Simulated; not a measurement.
# Polarisability and absorbance of two-dimensional TiSe2 (model structure), part 2 of 2

A sheet has no bulk dielectric constant, so the results for TiSe2 (model structure) are given per area. The cell was made here by substitution or stacking, whether or not such a phase is known.

DFT, PBE, plane-wave PAW, default files, scalar-relativistic, independent-particle optical response without local fields.

So far: The structure; Relaxation.

**3. Ground state and bands**

The self-consistent density comes first; it also tells whether there is a gap, which decides the occupations and the need for a Drude term.

This step: DFT, PBE, plane-wave PAW, default files, scalar-relativistic, ground state.

The cell differs from the one that the last finished run ended in (c 29.815 → 18.100 Å).

Input file input.yaml:

```yaml
crystal:
  lattice:
    - [3.5396227094, 2.8e-09, 0.0]
    - [-1.7698113571, 3.0654031847, 0.0]
    - [0.0, 0.0, 18.1]
  atoms:
    - { symbol: Se, position: [0.6666666667, 0.3333333333, 0.5855549713] }
    - { symbol: Se, position: [0.3333333333, 0.6666666667, 0.4144450287] }
    - { symbol: Ti, position: [0.0, 0.0, 0.49999977] }
kpoints:
  mp_grid: { grid: [9, 9, 1] }
  band_path:
    path:
      - [0.0, 0.0, 0.0]
      - [0.5, 0.0, 0.0]
      - [0.33333333, 0.33333333, 0.0]
      - [0.0, 0.0, 0.0]
    npoints: 20
scf:
  occupations: { method: fermi_dirac, width: 0.05 }
  n_extra_bands: 7
hamiltonian:
  xc: pbe
  pseudopotentials: { kind: paw }
output:
  forces: true
  stress: true
  populations: true
  write_bands: true
  write_density: true
  write_potential: true
  elf: true
  volumetric_format: npy
```

The run is started by

```console
> dft run input.yaml --threads 4 --pin off --max-ram 8192MiB --backend cpu --events-out ev --progress --plain --runs-dir out
```

Numbers of over 12 decimals in the logs are rounded to 6 here.

The program printed:

```text
Warning: the atoms were moved onto the symmetric positions of the space group found under crystal.symmetry.tolerance 1.0e-5 (fractional; no operation is sought that the atoms, as they stand in a round, miss by more than twice it, and no atom is moved by as much as it), and the run uses the moved positions. Before a round's move an operation carried an atom to 5.55e-6 Å from where it should land, the largest such dist [...]
[...]
Crystal: 3 atoms, lattice volume = 196.392 Å³
Basis set: ecut = 420 eV, 3775 PW (Γ), exchange–correlation on 48×48×250 points (8 copies of the dense FFT grid, shifted against one another)
Bands: 29, of which v1, the nominal top of the filled ones, is band 22 counted from 1 (21 counted from 0)
Symmetry: 12 space group operations
[...]
k-points: 12 of 81
[...]
SCF iter   1: F=—  HF=-13441.193560 eV  |F-HF|=—  |Δ(HF+E_count)|=         —  Δρ=1.33e-3  dr2=6.05e-3  ethr=1.77e-3  ⟨swp⟩=7.8  Hψ=1668  notcnv=0
[...]
SCF iter   6: F=-13441.194179 eV  HF=-13441.194179 eV  |F-HF|=5.24e-8  |Δ(HF+E_count)|=   1.37e-7  Δρ=5.60e-6  dr2=7.54e-8  ethr=2.27e-10  ⟨swp⟩=16.6  Hψ=2654  notcnv=0
SCF 1 converged in 6 iterations: F = -13441.194179 eV  dr2 = 7.54e-8
[...]
NSCF: frozen V_eff on 61 k-points
WARN: The input density's exchange-correlation potential varies sharply where the density is thin. Do not read a vacuum level from v_tot or v_xc, or from such a field of the output density. On a cell that repeats whose density bears no net charge and no dipole along the vacuum's axis use v_es (v_loc + v_h of the components); under efield.dipole_correction with no amplitude use v_es + v_field, which holds any external [...]
SCF converged after 6 iterations
Free energy (F): -13441.194179 eV
[...]
Internal energy: -13441.187544 eV  (E = F + TS)
E sigma→0 (E₀):  -13441.190861 eV
Entropy (-TS):   -0.006635 eV (-2.212 meV/atom)
Fermi energy:    -0.429377 eV
[...]
--- Forces (eV/Å), atoms counted from 1 ---
  atom   1  Se     0.00000000    -0.00000000    -0.00752423
  atom   2  Se    -0.00000000     0.00000000     0.00752423
  atom   3  Ti     0.00000000    -0.00000000     0.00000000
  max |Σ_I F_I| component: 2.31e-18 eV/Å
--- Stress (GPa, compression-positive) ---
        0.009637      -0.000000      -0.000000
       -0.000000       0.009637      -0.000000
       -0.000000      -0.000000      -0.018983
  P = ⅓ Tr σ = 0.0001 GPa (0.001 kbar)
--- Band table (eV; the first three rows and the last of 12) ---
  k-point 0: bands = [... 18 lower, -2.5605, -1.7827, 0.0700, 0.0700, 0.0868, 0.0868, 0.4286, 3.0899, ... 3 higher]
  k-point 1: bands = [... 18 lower, -2.5276, -1.4389, -1.1478, -0.6158, 0.1781, 0.7007, 0.8143, 2.5077, ... 3 higher]
  k-point 2: bands = [... 18 lower, -2.7326, -2.4867, -1.3417, -1.1607, -0.0287, 1.0187, 1.0909, 2.1129, ... 3 higher]
  k-point 11: bands = [... 18 lower, -4.2871, -3.0314, -2.6353, -2.6353, 0.7333, 1.0448, 1.0448, 2.5025, ... 3 higher]
--- Löwdin populations: 3 sites ---
  site symbol       q [e]
     0     Se     16.2938
     1     Se     16.2938
     2     Ti     11.2578
  spilling = 0.003513 (of n_electrons = 44.000000)
```

Wall time 3.1 s (4 threads of Arm Neoverse V2, shared host); peak memory 0.54 GiB.

This step gave:

```
free energy         : -13441.1942 eV
Fermi energy        : -0.4294 eV
electrons           : 44
symmetry operations : 12
gap on the path     : 0 eV
```

There are states at the Fermi level within the smearing, so the occupations stay smeared and the carriers get a Drude term. The cell is left with forces up to 0.01 eV/Å after its relaxation.

The electronic bands at the labelled points (eV, zero at the Fermi level; # counts the bands kept):

```tsv
point	#3	#4	#5	#6	#7	#8	#9	#10
Γ	-2.13	-1.35	0.50	0.50	0.52	0.52	0.86	3.52
halfway	-2.65	-2.06	-0.99	-0.82	0.33	1.47	1.56	2.60
M	-2.60	-2.25	-1.83	-1.01	0.02	1.38	1.75	3.40
halfway	-2.67	-2.49	-2.15	-1.92	0.73	1.46	1.63	2.81
K	-3.86	-2.60	-2.21	-2.21	1.16	1.47	1.47	2.93
halfway	-2.92	-2.08	-1.72	-0.98	0.72	1.26	1.69	2.60
Γ	-2.13	-1.35	0.50	0.50	0.52	0.52	0.86	3.52
```

ELF in the ca plane at fractional y = 0.000, with atoms of Ti within 0.2 Å of it. It is the smooth field of the valence electrons, not physical close to the nuclei.

Values, 5 rows by 16 columns, each cell a mean:
```
0.00 0.00 0.00 0.00 0.00 0.04 0.21 0.34 0.39 0.21 0.06 0.00 0.00 0.00 0.00 0.00
0.00 0.00 0.00 0.00 0.02 0.29 0.64 0.38 0.29 0.65 0.37 0.04 0.00 0.00 0.00 0.00
0.00 0.00 0.00 0.00 0.04 0.45 0.73 0.53 0.45 0.73 0.54 0.07 0.00 0.00 0.00 0.00
0.00 0.00 0.00 0.00 0.01 0.20 0.54 0.33 0.28 0.55 0.26 0.02 0.00 0.00 0.00 0.00
0.00 0.00 0.00 0.00 0.00 0.02 0.13 0.33 0.36 0.13 0.04 0.00 0.00 0.00 0.00 0.00
```
Atoms in or near the plane, at fractional coordinates: Ti at (0.50, 0.00).

Valence density in the ca plane at fractional y = 0.000, with atoms of Ti within 0.2 Å of it. It is the smooth field of the valence electrons, not physical close to the nuclei.

Values in units of 1e0 e/Å³, 5 rows by 16 columns, each cell a mean:
```
0.0 0.0 0.0 0.0 0.0 0.0 0.1 2.0 3.0 0.1 0.0 0.0 0.0 0.0 0.0 0.0
0.0 0.0 0.0 0.0 0.0 0.0 0.3 0.3 0.3 0.3 0.1 0.0 0.0 0.0 0.0 0.0
0.0 0.0 0.0 0.0 0.0 0.1 0.4 0.3 0.2 0.4 0.1 0.0 0.0 0.0 0.0 0.0
0.0 0.0 0.0 0.0 0.0 0.0 0.2 0.4 0.5 0.2 0.1 0.0 0.0 0.0 0.0 0.0
0.0 0.0 0.0 0.0 0.0 0.0 0.1 2.9 4.3 0.1 0.0 0.0 0.0 0.0 0.0 0.0
```
Atoms in or near the plane, at fractional coordinates: Ti at (0.50, 0.00).

**4. Spectrum**

The spectrum is a sum over vertical transitions between filled and empty bands at the fixed density, so many empty bands are needed.

This step: DFT, PBE, plane-wave PAW, default files, scalar-relativistic, independent-particle optical response without local fields.

input.yaml, the sections that differ from step 3:

```yaml
kpoints:
  mp_grid: { grid: [11, 11, 1] }
scf:
  occupations: { method: fermi_dirac, width: 0.1 }
output:
  optics:
    e_range: [0, 12]
    de: 0.05
    sigma: 0.05
    drude_damping: 0.05
    nscf_kmesh: { grid: [21, 21, 1] }
    bands: { spectra_wanted_up_to: 12 }
# crystal, hamiltonian: as in step 3
```

The program printed:

```text
[...]
Crystal: 3 atoms, lattice volume = 196.392 Å³
Basis set: ecut = 420 eV, 3775 PW (Γ)
Bands: 27, of which v1, the nominal top of the filled ones, is band 22 counted from 1 (21 counted from 0)
Symmetry: 12 space group operations
[...]
k-points: 16 of 121
[...]
SCF iter   1: F=—  HF=-13441.201754 eV  |F-HF|=—  |Δ(HF+E_count)|=         —  Δρ=1.13e-3  dr2=3.71e-3  ethr=1.77e-3  ⟨swp⟩=7.2  Hψ=1962  notcnv=0
[...]
SCF iter   9: F=-13441.202741 eV  HF=-13441.202741 eV  |F-HF|=2.36e-11  |Δ(HF+E_count)|=  3.26e-10  Δρ=3.94e-8  dr2=1.79e-12  ethr=1.00e-12  ⟨swp⟩=4.4  Hψ=1236  notcnv=0
SCF 1 converged in 9 iterations: F = -13441.202741 eV  dr2 = 1.79e-12
[...]
WARN: output.optics: on 9 of the rows wanted, those up to 12.000 eV, the energy-loss function is not bounded in the bands left out, and is left empty along some axis. In full: what the bands over the 59 summed would add to eps1, eps2 and the energy-loss function is held between a lower and an upper bound (10 Lanczos steps). eps1, eps2 and their loss function (loss_summed_bands) are given on every row as the summed ba [...]
SCF converged after 9 iterations
Free energy (F): -13441.202741 eV
[...]
Internal energy: -13441.176828 eV  (E = F + TS)
E sigma→0 (E₀):  -13441.189784 eV
Entropy (-TS):   -0.025912 eV (-8.637 meV/atom)
Fermi energy:    -0.441457 eV
[...]
--- Band table (eV; the first three rows and the last of 16) ---
  k-point 0: bands = [... 18 lower, -2.5617, -1.7861, 0.0749, 0.0749, 0.0811, 0.0811, 0.4335, 3.0901, ... 1 higher]
  k-point 1: bands = [... 18 lower, -2.5387, -1.5131, -0.8777, -0.4959, 0.2019, 0.6046, 0.7459, 2.6533, ... 1 higher]
  k-point 2: bands = [... 18 lower, -2.4958, -2.1748, -1.3013, -0.9943, 0.0674, 0.9494, 1.0141, 2.1458, ... 1 higher]
  k-point 15: bands = [... 18 lower, -3.8949, -3.0300, -2.6541, -2.5773, 0.6730, 1.0561, 1.0745, 2.3268, ... 1 higher]
```

Run time: 47 s. Hardware: 4 threads; peak memory 1.4 GiB.

This step gave:

| Item | Value |
| --- | --- |
| strongest absorbance peak | 1.166 eV |
| peak absorbance | 21.46 % |
| bands summed | 59 |
| spectra valid up to | 18.32 eV |
| program's estimate of the k-sum error in Im epsilon | 0.67 % |
| electrons in the f-sum | 19.01 |

The absorbance of the free sheet, E ∥ x or y has structure finer than the step of the table below, so its rows give means over 0.5 eV, whole bins alone (the curve runs from 0.3 to 12 eV). Peaks (eV: height): 1.15: 21.2, 3.55: 18.9, 4.70: 14.9, 5.30: 11.1, 7.50: 8.61, 9.50: 16.2, 11.85: 11.2.

The absorbance of the free sheet, E ∥ x or y by photon energy; means over each step:

```tsv
photon energy (eV)	absorbance of the free sheet, E ∥ x or y (%)
1.0	10.6
1.5	6.82
2.0	3.09
2.5	5.53
3.0	6.18
3.5	14.0
4.0	11.9
4.5	12.3
5.0	9.08
5.5	7.04
6.0	4.25
6.5	2.76
7.0	4.19
7.5	7.65
8.0	8.51
8.5	9.77
9.0	12.1
9.5	14.2
10.0	13.0
10.5	10.9
11.0	9.84
11.5	8.32
```

The Im polarisability per area, E ∥ x or y has structure finer than the step of the table below, so its rows give means over 0.5 eV, whole bins alone (the curve runs from 0.3 to 12 eV). Peaks (eV: height): 1.15: 37.4, 3.55: 10.4.

The Im polarisability per area, E ∥ x or y by photon energy; means over each step:

```tsv
photon energy (eV)	Im polarisability per area, E ∥ x or y (Å)
1.0	18.5
1.5	8.25
2.0	2.53
2.5	3.67
3.0	3.45
3.5	7.44
4.0	5.35
4.5	4.91
5.0	3.18
5.5	2.21
6.0	1.17
6.5	0.690
7.0	0.980
7.5	1.74
8.0	1.83
8.5	2.01
9.0	2.41
9.5	2.77
10.0	2.36
10.5	1.84
11.0	1.57
11.5	1.25
```

Re polarisability per area, E ∥ x or y against photon energy:

```tsv
photon energy (eV)	Re polarisability per area, E ∥ x or y (Å)
0.5	-2.17
1.0	17.1
1.5	-6.97
2.0	-0.296
2.5	1.37
3.0	2.91
3.5	4.38
4.0	-0.798
4.5	-1.36
5.0	-2.71
5.5	-2.37
6.0	-1.61
6.5	-0.574
7.0	0.458
7.5	0.174
8.0	0.529
8.5	0.379
9.0	0.131
9.5	-0.409
10.0	-0.911
10.5	-1.30
11.0	-1.06
11.5	-1.19
12.0	-1.23
```

**5. Results**

| Quantity | Value |
| --- | --- |
| gap on the path | 0 eV |
| strongest absorbance peak | 1.17 eV |
| peak absorbance | 21.5 % |

**Reading.** At this level (PBE, independent particles) the TiSe2 sheet is metallic or nearly so and absorbs 3.2 % of green light at normal incidence. In the base run the highest peak of the absorbance, the carriers’ rise at the lowest energies apart, is 21.5 % of normally incident light, at 1.17 eV (E ∥ x, up to 12 eV). The carriers' damping of 0.05 eV is typed, not computed; it shapes the response at the lowest energies. The run has no spin polarisation; magnetic order or correlation, untested here, could change the spectrum. In the base run the cell is 18.1 Å high, and the in-plane polarisability is (ε − 1) times that height over 4π; a run in another cell uses its own height. The Fermi-Dirac width of 0.1 eV acts as an electron temperature of 1200 K in the carriers' term.

[Logs are printed without paths, hosts, clocks, repeated set-up lines and the standing remarks that a program may print on its own settings, such as how far it seeks lower states.]

[Hosts, paths, dates, database ids (printed as entryN), source tags and the programs' standing remarks are cut or masked in the printed files.]
